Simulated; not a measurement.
# Calculated records

```
How SmAlS3 (model structure) absorbs and reflects light
1.0
     4.71673    0.00000    0.00000
     0.00000    4.72515    0.00000
     0.00000    0.00000    4.71673
Sm S Al
1 3 1
Direct
  0.00000 0.00000 0.00000
  0.50000 0.00000 0.50000
  0.00000 0.50000 0.50000
  0.50000 0.50000 0.00000
  0.50000 0.50000 0.50000
# method: DFT, PBE+U, plane-wave PAW, default files, scalar-relativistic, independent-particle optical response without local fields (and 2 further levels or steps)
# program: unnamed code
# settings of one run: response mesh 7×7×7, line width 0.15 eV, carrier damping 0.05 eV, cutoff 420 eV, Fermi-Dirac occupations, smearing width 0.1 eV, geometry relaxed, collinear spin, starting moments 5 0 0 0 0 μB
# cost: 3 runs, 15 min in all on 2 threads of Arm Neoverse V2, shared host (the runs of this entry)
# notes: The structure was built from a prototype and need not be the compound’s stable phase. In doubt: a part-filled 4f shell, where there is one, can sit in one of many states, so energies may not be the lowest and differences between runs may mislead; derivatives with an open 4f shell can jump between states (in some of the runs), which bears on forces and vibrations. The run is spin-polarised, with a total moment of 5.73 μB a cell (absolute 6.19). The program’s warnings: filled band counts differ across k points, given moment on shells and optics on partly filled bands. The Fermi-Dirac width of 0.1 eV acts as an electron temperature of 1200 K in the carriers’ term. [rest of the remark cut]
# gap on the path: 0 eV
# main peak of the optical conductivity above 1 eV, first axis: 5.76 eV
# Drude plasma energy, first axis: 2.92 eV
# centre of weight of the strongest loss peak in the window, first axis: 25.6 eV
```

[Logs are printed without paths, hosts, clocks, repeated set-up lines and the standing remarks that a program may print on its own settings, such as how far it seeks lower states.]

[Hosts, paths, dates, database ids (printed as entryN), source tags and the programs' standing remarks are cut or masked in the printed files.]
